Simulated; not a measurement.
In doubt: masses and optical values from hybrid runs of this build are listed as unsure (in some of the runs), which bears on the screening that GW takes from such a start.

SiO2 (Ima2), computed twice by G0W0.

The structure is orthorhombic, space group Ima2 (No. 46). The conventional cell has a = 10.217 Å, b = 7.958 Å, c = 4.957 Å, α = 90.00°, β = 90.00°, γ = 90.00°. Nearest to Si lie 4 O at 1.61 to 1.62 Å. O has 2 Si at 1.62 Å nearest. Nearest to O lie 2 Si at 1.62 Å. Nearest to O lie 2 Si at 1.61 Å. Farther neighbours and most contacts between anions are not listed.

```
Si O
1.0
    -5.10850    3.97895    2.47825
     5.10850   -3.97895    2.47825
     5.10850    3.97895   -2.47825
Si O
4 8
Direct
  0.85660 0.60183 0.45843
  0.14340 0.39817 0.54157
  0.85660 0.89817 0.75477
  0.14340 0.10183 0.24523
  0.87536 0.76410 0.26992
  0.49418 0.60544 0.73008
  0.87536 0.10544 0.61126
  0.49418 0.26410 0.38874
  0.96610 0.79157 0.67453
  0.11704 0.29157 0.32547
  0.09431 0.59431 0.50000
  0.09431 0.09431 0.00000
```

The cell and positions come from the Crystallography Open Database and are kept as given unless a step says otherwise.

The first (start LDA, 4×4×4 mesh, 471 empty bands, screening to 102 eV, PAW set soft_1 files; 1 × NVIDIA H100 80GB HBM3 (shared by 6 runs) with 3 threads of AMD EPYC 7R13 (Zen 3), shared host) gave, on its mesh: starting gap 5.63 eV, G0W0 gap 8.72 eV, RPA ε∞ (mean) 2.03, 66 s.

Q: The second changes start from LDA to PBE0. What does it give?

It gave: starting gap 8.26 eV, G0W0 gap 9.57 eV, RPA ε∞ (mean) 1.78, 2.1 min. The G0W0 gap moves by +0.86 eV, +2.63 eV from the start and −1.77 eV from the correction. Σc changes by −0.62 eV at the valence top and +0.49 eV at the conduction bottom, and Σx − Vxc between them by −2.89 eV.

Limits: not at the basis limit.

[Paths, hosts, dates, memory and timing lines, banners, echoed tables and standing remarks are left out of the program output.]

[Logs are printed without paths, hosts, clocks, repeated set-up lines and the standing remarks that a program may print on its own settings, such as how far it seeks lower states.]

[Runs of the session that timed out or met a known fault of the program may be left out.]

[Cells called generated may have been cut or substituted from an entry of the Crystallography Open Database or the Materials Project.]

[Hosts, paths, dates, database ids (printed as entryN), source tags and the programs' standing remarks are cut or masked in the printed files.]
